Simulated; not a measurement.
# PbS (Galena, Fm-3m): phonon inputs changed

Which inputs matter for the phonons of PbS (Galena, Fm-3m), and which break the run?

Calculated with an electronic-structure code; DFT LDA, scalar-relativistic, plane waves, PAW.

Report form: the programs' logs are mostly left out.

The database entry behind the starting cell differs from later determinations by our own check (about 0.1 % short), so it need not match the best structure at ambient conditions.

## Step 1: The starting structure

The structure is cubic, space group Fm-3m (No. 225). Conventional cell: a = 5.846 Å, b = 5.846 Å, c = 5.846 Å, α = 90.00°, β = 90.00°, γ = 90.00°. Pb has 6 S at 2.92 Å nearest. S has 6 Pb at 2.92 Å nearest. Farther neighbours and most contacts between anions are not listed.

## Step 2: Modes at Γ

The cell comes from relaxations at this level that are not shown. The zone centre comes first: it holds the modes that light can see, as far as symmetry allows. No field response is asked.

The input, input.yaml:

```yaml
crystal:
  lattice:
    - [0.0, 2.9230646698, 2.9230646698]
    - [2.9230646698, 0.0, 2.9230646698]
    - [2.9230646698, 2.9230646698, 0.0]
  atoms:
    - { symbol: Pb, position: [0.0, 0.0, 0.0] }
    - { symbol: S, position: [0.5, 0.5, 0.5] }
kpoints:
  mp_grid: { grid: [12, 12, 12] }
hamiltonian:
  xc: lda
scf:
  occupations: { method: gaussian, width: 0.01 }
output:
  eigenvalues: true
phonons:
  method: dfpt
```

The run is started by

```console
$ dft run input.yaml --threads 4 --pin off --max-ram 7168MiB --backend cpu --events-out ev --progress --plain --runs-dir out
```

Wall time 19 s (4 threads of Arm Neoverse N1, shared host); peak memory 0.61 GiB.

This step gave:

| Quantity | Value |
| --- | --- |
| volume per atom | 24.98 Å³ |
| gap on the k-mesh | 0.06431 eV |
| sum-rule residual before enforcement | 2.71e-5 eV/Å² |
| point group | m-3m |
| highest optical mode at the zone centre (no LO-TO term) | 58.85 cm⁻¹ |
| lowest optical zone-centre mode | 58.85 cm⁻¹ |

Without the LO-TO term. Patterns of degenerate modes are one choice out of their space. The modes at Γ (shares of kinetic energy by element, %):

```
mode  frequency (cm⁻¹)  symmetry  Pb %  S %
   1               0.0  acoustic    87   13
   2               0.0  acoustic    87   13
   3               0.0  acoustic    87   13
   4              58.9       T1u    13   87
   5              58.9       T1u    13   87
   6              58.9       T1u    13   87
```

Displacements in mode 4 (58.9 cm⁻¹), the largest set to 1:
```
Pb1 -0.15  0.00  0.00
S2   1.00  0.00  0.00
```

Before it was imposed, the acoustic sum rule was missed by 2.7e-5 eV/Å². Small misses are needed for a sound result but don't prove that mesh and cutoff are converged. The lowest optical mode is real, 58.9 cm⁻¹.

## Step 3: The dispersion

Stability and thermal properties need the whole zone. Linear response on a 4×4×4 q mesh gives force constants as far as a supercell of that size would.

Edit input.yaml of step 2 so:

```diff
@@ -18 +18,8 @@
   method: dfpt
+  qmesh: [4, 4, 4]
+  temperatures: { t_max: 1000, t_step: 50 }
+  qpath:
+    path:
+      - [[0.0, 0.0, 0.0], [0.5, 0.0, 0.5], [0.625, 0.25, 0.625]]
+      - [[0.375, 0.375, 0.75], [0.0, 0.0, 0.0], [0.5, 0.5, 0.5], [0.5, 0.25, 0.75], [0.5, 0.0, 0.5]]
+    npoints: 10
```

Elapsed: 16 min, on 4 threads; peak memory 2.7 GiB; 32 min of CPU time.

Numbers from this step:

| Property | Result |
| --- | --- |
| sum-rule residual before enforcement | 3.20e-5 eV/Å² |
| lowest frequency on the path | 0 cm⁻¹ |
| highest frequency on the path or at a solved wavevector | 243.6 cm⁻¹ |
| mean frequency | 117.5 cm⁻¹ |
| Debye temperature (second moment) | 249 K |
| logarithmic mean frequency | 98.9 cm⁻¹ |
| lowest mode on the q mesh (acoustic modes at Γ apart) | 33.61 cm⁻¹ |
| zero-point energy per atom | 21.86 meV |
| heat capacity at 300 K | 24.11 J/(mol atoms K) |
| vibrational entropy at 300 K | 43.97 J/(mol atoms K) |

Frequencies (cm⁻¹) solved at each irreducible wavevector; negative means imaginary. Frequencies by wavevector, by row:

```
q in reciprocal lattice units  star  mode 1  mode 2  mode 3  mode 4  mode 5  mode 6
                        0 0 0     1       0       0       0    58.9    58.9    58.9
                     0 0 0.25     8    40.9    40.9    74.4   172.6   172.6   235.1
                     0 0 -0.5     4    55.9    55.9   108.8   204.3   204.3     238
                  0 0.25 0.25     6    33.6    33.6    83.7   112.4   112.4   215.8
                  0 0.25 -0.5    24    49.7    55.2    83.9   168.5   169.4   206.1
                 0 0.25 -0.25    12    48.7    53.3    95.8   126.8   196.7   227.6
                  0 -0.5 -0.5     3    41.2    41.2    61.4    81.4   108.6   108.6
              0.25 -0.5 -0.25     6    56.4    56.4    74.3   123.4   123.4   208.1
```

Symmetry leaves 8 wavevectors to solve. The lowest mode among them, the acoustic zeros apart, lies at q = (0, 0.25, 0.25) and is real, 33.6 cm⁻¹.

## Step 4: Test: SCF threshold 0.001 eV

The change under test: SCF threshold 0.001 eV. Left out, the threshold of a response run is 1e-10 eV or tighter, since second derivatives need a tighter ground state than energies do; the typed value is looser. Against the base run the input also has a 2×2×2 q mesh and a cap on SCF iterations.

Edit input.yaml of step 3 so:

```diff
@@ -14,2 +14,4 @@
   occupations: { method: gaussian, width: 0.01 }
+  max_iter: 50
+  convergence: { dr2_threshold: 0.001 }
 output:
@@ -18,3 +20,3 @@
   method: dfpt
-  qmesh: [4, 4, 4]
+  qmesh: [2, 2, 2]
   temperatures: { t_max: 1000, t_step: 50 }
```

Wall time 91 s (4 threads); peak memory 0.66 GiB.

The run was cut off at the time limit after its SCF cycle had converged; no result of it is taken.

The program's message: “Warning: RAYON”

The fault put into the input: an SCF threshold too loose for phonons.

## Step 5: Test: a typed displacement of 0.08 Å

The change under test: a typed displacement of 0.08 Å. A short step drowns in force noise and a long one picks up anharmonic terms. Against the base run the input also has finite displacements, to which this key belongs, in place of linear response, in a 2×2×2 supercell.

Edit input.yaml of step 4 so:

```diff
@@ -14,4 +14,2 @@
   occupations: { method: gaussian, width: 0.01 }
-  max_iter: 50
-  convergence: { dr2_threshold: 0.001 }
 output:
@@ -19,4 +17,4 @@
 phonons:
-  method: dfpt
-  qmesh: [2, 2, 2]
+  method: fd
+  supercell: [2, 2, 2]
   temperatures: { t_max: 1000, t_step: 50 }
@@ -27 +25,2 @@
     npoints: 10
+  amplitude: 0.08
```

Elapsed: 2.7 min, on 4 threads; peak memory 1.4 GiB.

The run was cut off at the time limit after its SCF cycle had converged; no result of it is taken.

The program's message: “Warning: RAYON”

## Step 6: Test: spin polarisation on

The change under test: spin polarisation on. A non-magnetic cell should fall back to the same result. Against the base run the input also has no q mesh and Gaussian smearing of 0.05 eV.

The input, input.yaml:

```yaml
crystal:
  lattice:
    - [0.0, 2.9230646698, 2.9230646698]
    - [2.9230646698, 0.0, 2.9230646698]
    - [2.9230646698, 2.9230646698, 0.0]
  atoms:
    - { symbol: Pb, position: [0.0, 0.0, 0.0], spin: 1.0 }
    - { symbol: S, position: [0.5, 0.5, 0.5] }
kpoints:
  mp_grid: { grid: [12, 12, 12] }
hamiltonian:
  xc: lda
scf:
  occupations: { method: gaussian, width: 0.05 }
output:
  eigenvalues: true
  populations: true
magnetization:
  spin_polarized: true
phonons:
  method: dfpt
```

It took 2 min on 4 threads; peak memory 0.54 GiB.

The run was cut off at the time limit after its SCF cycle had converged; no result of it is taken.

The program's message: “Warning: RAYON”

## Step 7: Test: Methfessel-Paxton smearing 0.05 eV

The change under test: Methfessel-Paxton smearing 0.05 eV. Smearing changes how the states near the Fermi level or the gap screen a displacement. Against the base run the input also has a 2×2×2 q mesh.

The input, input.yaml:

```yaml
crystal:
  lattice:
    - [0.0, 2.9230646698, 2.9230646698]
    - [2.9230646698, 0.0, 2.9230646698]
    - [2.9230646698, 2.9230646698, 0.0]
  atoms:
    - { symbol: Pb, position: [0.0, 0.0, 0.0] }
    - { symbol: S, position: [0.5, 0.5, 0.5] }
kpoints:
  mp_grid: { grid: [12, 12, 12] }
hamiltonian:
  xc: lda
scf:
  occupations: { method: methfessel_paxton, width: 0.05 }
output:
  eigenvalues: true
phonons:
  method: dfpt
  qmesh: [2, 2, 2]
  temperatures: { t_max: 1000, t_step: 50 }
  qpath:
    path:
      - [[0.0, 0.0, 0.0], [0.5, 0.0, 0.5], [0.625, 0.25, 0.625]]
      - [[0.375, 0.375, 0.75], [0.0, 0.0, 0.0], [0.5, 0.5, 0.5], [0.5, 0.25, 0.75], [0.5, 0.0, 0.5]]
    npoints: 10
```

Run time: 92 s. Hardware: 4 threads; peak memory 0.57 GiB.

The run was cut off at the time limit after its SCF cycle had converged; no result of it is taken.

The program's message: “Warning: RAYON”

## Step 8: Summary of results

| Item | Value |
| --- | --- |
| highest optical mode at the zone centre (no LO-TO term), base | 58.9 cm⁻¹ |
| lowest optical zone-centre mode, base | 58.9 cm⁻¹ |

What this shows: With SCF threshold 0.001 eV the run was stopped at its time limit after 91 s, which says nothing on the setting. With a typed displacement of 0.08 Å the run was stopped at its time limit after 160 s, which says nothing on the setting. With spin polarisation on the run was stopped at its time limit after 120 s, which says nothing on the setting. With Methfessel-Paxton smearing 0.05 eV the run was stopped at its time limit after 92 s, which says nothing on the setting. Spin-orbit coupling is left out, which can matter for the heavy elements here. A phonon run warned that its eigensolver left some bands unconverged in a pass. These are harmonic frequencies at zero temperature: anharmonic shifts, linewidths and thermal expansion are left out.

[Logs are printed without paths, hosts, clocks, repeated set-up lines and the standing remarks that a program may print on its own settings, such as how far it seeks lower states.]

[Hosts, paths, dates, database ids (printed as entryN), source tags and the programs' standing remarks are cut or masked in the printed files.]
